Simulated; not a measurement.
# Charge state −1 of Bi_Cl in SrCl2 (Fm-3m), part 2 of 2

How does the lattice of SrCl2 (Fm-3m) respond to Bi_Cl at charge −1, and which states lie at the filling edge? The model is a cell of 48 host atoms with 1 Cl taken out and 1 Bi put in.

Plane-wave PAW DFT, PBE; relaxation and single points of a defect supercell at fixed charge in a uniform background.

So far: The structure; Relaxing the atoms, PBE.

## Step 3: Single point

Level of this step: plane-wave PAW DFT, PBE; single point of a charged defect supercell on the structure relaxed with PBE.

This run also reports how far each state near the gap is spread, and the spin density at the nuclei.

The input, qm1_M1.point/input.yaml:

```yaml
crystal:
  checkpoint: "../qm1_M1.relax.run"
  host: checkpoint
total_charge: -1
basis:
  ecutwfc: 420
  xc_grid: 2
hamiltonian:
  xc: pbe
kpoints:
  mp_grid: { grid: [1, 1, 1] }
magnetization:
  spin_polarized: true
  initial_magnetization: 1
  spin_locking: { lock_magnetization: hard }
scf:
  occupations: { method: fermi_dirac, width: 0.01 }
  max_iter: 100
output:
  forces: true
  eigenvalues: true
  charged_corrections:
    epsilon: 2.88
    static_epsilon: 8.52
    defect_position: [0.5, 0.5, 0.25]
  eigenstates: { localisation: true }
  populations: true
  efg: {}
checkpoint:
  read: "../qm1_M1.relax.run"
  write: "../qm1_M1.point.run"
  compress: false
  write_wavefunctions: false
  write_every: 100000
```

Launch:

```console
dft run input.yaml --threads 4 --pin off --max-ram 6594MiB --backend cpu --events-out ev --progress --plain --runs-dir out
```

Numbers of over 12 decimals in the logs are rounded to 6 here.

Log:

```text
[...]
crystal.checkpoint: the structure is that of <dir>, a `relax` run, at its step 8: its result, under pbe at a charge of -1 e; 48 atoms read, 0 with a starting moment; crystal.structure_sha256 for this input is
Sr, Bi: output.efg is read without spin–orbit coupling, which moves field gradients at and beside such atoms by some per cent and up to a factor of two; PAW files take it under magnetization.noncollinear and magnetization.spin_orbit
[...]
Crystal: 48 atoms, lattice volume = 1394.925 Å³
Basis set: ecut = 420 eV, 27211 PW (Γ), exchange–correlation on 180×180×180 points (8 copies of the dense FFT grid, shifted against one another)
Bands: 245, of which v1, the nominal top of the filled ones, is band 197 counted from 1 (196 counted from 0)
Symmetry: 1 space group operations
[...]
k-points: 1
[...]
Starting moments: Σ|m| = 1 μB on 48 of 48 sites; this step starts from the density that it was given
[...]
SCF iter   2: F=-102676.369909 eV  HF=-102676.369909 eV  |F-HF|=1.32e-9  |Δ(HF+E_count)|=  8.00e-10  Δρ=1.86e-7 (↑7.96e-8 ↓1.86e-7)  dr2=1.45e-9  dr2_m=1.22e-10  M=1.000 μB ∫|m|=1.096 μB  ethr=1.00e-12  ⟨swp⟩=2.0  Hψ=773  notcnv=0
SCF 1 converged in 2 iterations: F = -102676.369909 eV  dr2 = 1.45e-9
[...]
SCF converged after 2 iterations
Magnetization: 1.0000 μB (197.0000 up, 196.0000 down)
Absolute magnetization: 1.1028 μB (∫|ρ↑−ρ↓|, with the PAW one-centre terms)
[...]
Per-site moments (μB) at R_I (Å): [(-2.1759958542727566e-5, 1.200258), (-1.441440156859904e-5, 1.200737), (-1.9622267762357655e-5, 1.202344), [... 45 left out ...]
Free energy (F): -102676.369909 eV
[...]
Internal energy: -102676.369909 eV  (E = F + TS)
E sigma→0 (E₀):  -102676.369909 eV
Entropy (-TS):   -0.000000 eV (-0.000 meV/atom)
Fermi energy:    6.506787 (↑ 7.205725, ↓ 6.506787) eV
[...]
--- Forces (eV/Å), atoms counted from 1 ---
  atom   1  Sr    -0.00547016    -0.00404074    -0.00335063
  atom   2  Sr    -0.00230710     0.00031484    -0.00084195
  [... 4 atoms left out ...]
  atom   7  Sr    -0.00615288     0.00015456     0.00059738
  [... 2 atoms left out ...]
  atom  10  Sr    -0.00000985    -0.00352451    -0.00647464
  atom  11  Sr     0.00475970     0.00004379    -0.00180461
  [... 4 atoms left out ...]
  atom  16  Sr    -0.00180054    -0.00229819     0.00744173
  [... 10 atoms left out ...]
  atom  27  Bi    -0.00073779     0.00291478     0.00001609
  [... 10 atoms left out ...]
  atom  38  Cl     0.00073573     0.00190682     0.00130308
  [... 3 atoms left out ...]
  atom  42  Cl     0.00051702    -0.00050684     0.00244024
  [... 1 atom left out ...]
  atom  44  Cl     0.00323318    -0.00040059    -0.00173871
  [... 2 atoms left out ...]
  atom  47  Cl     0.00082433     0.00250679     0.00147253
  atom  48  Cl     0.00061807     0.00180597    -0.00130788
  max |Σ_I F_I| component: 4.51e-5 eV/Å
--- PAW observables at the nuclei: V_zz in 10²¹ V/m², potentials from the cell's mean, atoms counted from 1 ---
  [... 12 lines on atoms farther from the defect left out ...]
  atom   7  Sr V_zz =    -3.947513   η = 0.0356   by run symmetry: allowed
            electrostatic potential = -5505.527054 V   contact ρ = 401064.424442 e/Å³   contact ρ_s (e/Å³): all electrons +0.596659, valence +0.593864
  [... 4 lines on atoms farther from the defect left out ...]
  atom  10  Sr V_zz =    -3.871280   η = 0.0417   by run symmetry: allowed
[...]
atom  11  Sr V_zz =    -3.963865   η = 0.0309   by run symmetry: allowed
[...]
atom  16  Sr V_zz =    -3.865505   η = 0.0589   by run symmetry: allowed
[...]
atom  27  Bi V_zz =  +144.731623   η = 0.0005   by run symmetry: allowed
[...]
atom  38  Cl V_zz =    -2.816101   η = 0.2841   by run symmetry: allowed
[...]
atom  42  Cl V_zz =    +0.781836   η = 0.6167   by run symmetry: allowed
[...]
atom  44  Cl V_zz =    +0.781604   η = 0.5864   by run symmetry: allowed
[...]
atom  47  Cl V_zz =    -2.817010   η = 0.2715   by run symmetry: allowed
[...]
atom  48  Cl V_zz =    -2.818959   η = 0.2834   by run symmetry: allowed
[...]
--- Charged-cell corrections in eV (Makov–Payne, q = -1.000 e, ε = 2.880 of the electrons, 8.520 with the ions) ---
[...]
E_corr1          = +0.646267  (monopole, q²α_M/2εL)
  F Makov-Payne    = n/a  (the rows are of the electrons' constant alone; dft place-levels tells what screens the charge)
[...]
--- Band table (eV) ---
[...]
--- Löwdin populations: 48 sites ---
  site symbol       q [e]    m [muB]
     0     Sr      8.3537    -0.0001
     1     Sr      8.3537    -0.0001
  [... 4 atoms left out ...]
     6     Sr      8.3685     0.0078
  [... 2 atoms left out ...]
     9     Sr      8.3683     0.0081
    10     Sr      8.3685     0.0078
  [... 4 atoms left out ...]
    15     Sr      8.3683     0.0081
  [... 10 atoms left out ...]
    26     Bi     16.3776     0.8297
  [... 10 atoms left out ...]
    37     Cl      7.7289     0.0007
  [... 3 atoms left out ...]
    41     Cl      7.7092     0.0359
  [... 1 atom left out ...]
    43     Cl      7.7092     0.0359
  [... 2 atoms left out ...]
    46     Cl      7.7289     0.0007
    47     Cl      7.7289     0.0007
  spilling = 0.008288 (of n_electrons = 393.000000)
```

Elapsed: 17 s, on 4 threads of Arm Neoverse V2, shared host; peak memory 2.2 GiB; 65 s of CPU time.

States next to the filling edge at the first k-point, on the run's own zero (eigenstates.tsv). The participation number counts the atoms that a state is spread over, of 48; bands count from 0.

```csv
spin,band,energy (eV),occupation,participation,largest share on,share
down,190,2.773,1.00,17.6,Cl42,0.10
down,191,2.939,1.00,26.7,Cl48,0.05
down,192,2.942,1.00,30.8,Cl17,0.05
down,193,2.942,1.00,30.8,Cl19,0.06
down,194,6.344,1.00,2.6,Bi27,0.61
down,195,6.347,1.00,2.6,Bi27,0.61
down,196,6.661,0.00,2.7,Bi27,0.60
down,197,8.275,0.00,47.0,Cl34,0.03
down,198,8.504,0.00,42.2,Sr12,0.04
down,199,8.504,0.00,42.2,Sr5,0.04
down,200,8.509,0.00,43.4,Sr12,0.04
up,191,2.936,1.00,26.5,Cl47,0.05
up,192,2.938,1.00,31.0,Cl17,0.05
up,193,2.938,1.00,31.0,Cl19,0.05
up,194,5.836,1.00,2.5,Bi27,0.61
up,195,6.132,1.00,2.5,Bi27,0.61
up,196,6.135,1.00,2.5,Bi27,0.61
up,197,8.271,0.00,47.1,Cl34,0.03
up,198,8.487,0.00,43.6,Sr12,0.04
up,199,8.487,0.00,43.6,Sr5,0.04
up,200,8.508,0.00,43.5,Sr12,0.03
up,201,9.069,0.00,33.9,Sr12,0.05
```

Under PBE at the zone centre alone, the highest filled state is spin down, spread over 3 of 48 atoms, and the lowest empty one, 0.31 eV above it, is spin down, spread over 3 of 48 atoms.

Valence electrons by atom (Löwdin), nearest atoms first, with the excess over far atoms of the same element, which can also hold differences between inequivalent host sites (the log counts sites from 0):

```csv
atom,distance from the centre (Å),electrons,excess
Bi27,0.01,16.378,-
Sr16,3.18,8.368,0.015
Sr10,3.18,8.368,0.015
Sr7,3.18,8.368,0.015
Sr11,3.19,8.368,0.015
Cl44,3.56,7.709,-0.024
Cl42,3.57,7.709,-0.024
Cl47,3.73,7.729,-0.004
```

The largest moments in the atoms' spheres: Bi27 0.38, Cl44 0.04, Cl42 0.04, Sr10 0.02, Sr16 0.02, Sr7 0.02 μB.

Contact couplings A = (2/3) μ0 ge μB gN μN ρs / (2S h), for each element's most abundant magnetic isotope:

```csv
atom,isotope,distance from the centre (Å),contact spin density (e/Å³),A (MHz)
Bi27,209Bi,0.01,-6.89,-746.6
Cl42,35Cl,3.57,0.613,39.8
Cl44,35Cl,3.56,0.612,39.8
Sr10,87Sr,3.18,0.616,-17.7
Sr16,87Sr,3.18,0.615,-17.7
Sr7,87Sr,3.18,0.597,-17.2
Sr11,87Sr,3.19,0.594,-17.1
Cl47,35Cl,3.73,-0.0312,-2.0
Cl38,35Cl,3.73,-0.0311,-2.0
Cl48,35Cl,3.74,-0.0311,-2.0
```

From the caveats of place-levels on the PBE run of this state at the zone centre alone, each cut to its opening words:

- charge −1 (1 μB): how wide its charge is, is not read beside other atoms or cores, and a band state would take no correction
- charge −1 (1 μB): its only k-point is the zone centre, where a defect's energies can be off by tenths of an eV or more
- charge −1 (1 μB): flagged: stability check not made

## Step 4: Outcome

| Item | Value |
| --- | --- |
| charge | −1 |
| total moment | 1.00 μB, locked in the input |
| energy gained in the first finished relaxation of this state as set up | 0.75 eV, from the randomly displaced start |
| largest displacement from the ideal sites | 0.22 Å |
| neighbours of Bi27 | Sr 3.18, Sr 3.18, Sr 3.18, Sr 3.18, Cl 3.57, Cl 3.57 Å |
| correction by place-levels, image charge and alignment (PBE) | 0.08 eV |
| move of Bi27 off its site | 0.01 Å |
| highest filled state at the first k-point | spin down, spread over 3 of 48 atoms |
| lowest empty state at the first k-point | 0.31 eV above it, spin down, spread over 3 of 48 atoms |
| largest contact hyperfine coupling | -747 MHz (209Bi, Bi27) |

In words: At charge −1 the cell relaxes by 0.75 eV from its start (a figure that depends in part on that start) in its first finished relaxation; after the last one (PBE) atoms stand up to 0.22 Å from the ideal sites; at the first k-point the highest filled state is spread over 3 of 48 atoms and the lowest empty one lies 0.31 eV above it. place-levels (PBE) holds charge −1 at 1 μB, and puts (0/−1) at 3.54 eV and (−1/−2) at 4.31 eV above the valence top, with a gap of 5.24 eV. The energy fell by 0.755 eV from the randomly displaced start; against the sites as typed, Cl39 ends farthest off, by 0.22 Å, once the mean shift is taken out. What this leaves open: sampling at the zone centre alone can move energies of charged and open-shell states by tenths of an eV or more in cells of this size; PBE makes the gap too small and tends to spread out bound carriers; spin–orbit coupling, which can matter with heavy atoms, is left out.

[Logs are printed without paths, hosts, clocks, repeated set-up lines and the standing remarks that a program may print on its own settings, such as how far it seeks lower states.]

[Hosts, paths, dates, database ids (printed as entryN), source tags and the programs' standing remarks are cut or masked in the printed files.]

[A defect's name tells the site on which it was built; relaxed atoms can leave that site.]

[For some hosts the program warned that the k-mesh of the response run may be too coarse for force constants and the static dielectric constant; such warnings are not shown here.]
